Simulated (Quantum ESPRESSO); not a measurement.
## Rb: heat capacity C_V against temperature, fitted and tested on a withheld row

The database entry behind the starting cell lists a temperature near 78 K, so it need not match the best structure at ambient conditions.

System: Rb, 1 Rb in the cell, space group Im-3m. Cell as run: a = 4.655, b = 4.655, c = 4.655 Å, angles 109.5, 109.5, 109.5°, 1 atoms. From the study “Rb (Im-3m): from the cell to the phonon bands”.

Method: DFT LDA, scalar-relativistic, plane waves, PseudoDojo norm-conserving pseudopotentials (Quantum ESPRESSO 7.5). Settings shared by all rows: cutoff 42 Ry, 8×8×8 k-mesh, Marzari-Vanderbilt occupations, smearing width 0.02 Ry, 4×4×4 q-mesh, acoustic sum rule “simple”, DOS mesh 12×12×12. These are harmonic frequencies at zero temperature: anharmonic shifts and linewidths and thermal expansion are left out.

Harmonic thermodynamic functions per atom, summed over the density of states scaled to three modes an atom; melting is ignored.

Computed values, one withheld:

```csv
temperature (K),heat capacity C_V (J/mol-atom/K)
0,0.00
50,22.90
100,24.40
200,24.81
300,24.88
400,24.91
500,24.92
600,24.93
700,24.93
800,24.94
900,24.94
1000,?
```

What heat capacity C_V should the row at temperature = 1000 K hold? Fit a suitable law to the other rows.

**Law.** At high temperature the harmonic heat capacity approaches 3R as C_V = 3R (1 − Θ²/20T² + b/T⁴), a parabola in 1/T², with Θ the second-moment Debye temperature. Only rows above 0.85 × 3R are used. In symbols, C_V = c0 + c1 w + c2 w², w = 10⁴/T², with heat capacity C_V in J/mol-atom/K.

**Fit.** Least squares on 10 rows gives c0 = 24.9448, c1 = -0.55536 and c2 = 0.01104.

```csv
temperature (K),w,computed,fit,computed − fit
50,4,22.90,22.900,0.000
100,1,24.40,24.400,0.000
200,0.25,24.81,24.807,0.003
300,0.11111,24.88,24.883,-0.003
400,0.0625,24.91,24.910,0.000
500,0.04,24.92,24.923,-0.003
600,0.027778,24.93,24.929,0.001
700,0.020408,24.93,24.933,-0.003
800,0.015625,24.94,24.936,0.004
900,0.012346,24.94,24.938,0.002
```

The intercept, 24.94, stands against 3R = 24.94 J/(mol K). From the linear term, Θ = √(−20 × 10⁴ c1 / c0) = 66.7 K.

**Prediction.** At temperature = 1000 K, w = 0.01, so the law predicts 24.939 J/mol-atom/K. The computed value is 24.94 J/mol-atom/K, within one unit of its last digit of the prediction. The row lies beyond the fitted rows, so this is an extrapolation. The miss is of the size of the rounding of the printed values.

Wall times in the study that this comes from, which may hold more runs than are used here (LDA, Rb, 1 atom, k-mesh 8×8×8, cutoff 42 Ry), on shared hosts:

| program | run | q-mesh | hardware | wall time |
| --- | --- | --- | --- | --- |
| Quantum ESPRESSO's pw.x | SCF | – | 4 MPI ranks of Intel Xeon 6975P-C (Granite Rapids) | 2.9 s |
| Quantum ESPRESSO's ph.x | phonons by linear response | 4×4×4 | 4 MPI ranks of Intel Xeon 6975P-C (Granite Rapids) | 4.6 min |
| Quantum ESPRESSO's matdyn.x | phonon density of states | 4×4×4 | 1 thread of Intel Xeon 6975P-C (Granite Rapids) | 0.96 s |

Each time is that of one step. Some steps read the files of earlier runs, which need not all be listed here.

[Host names and launcher messages were left out of these logs when they were recorded.]

[Logs are printed without paths, hosts, clocks, repeated set-up lines and the standing remarks that a program may print on its own settings, such as how far it seeks lower states.]

[Hosts, paths, dates, database ids (printed as entryN), source tags and the programs' standing remarks are cut or masked in the printed files.]
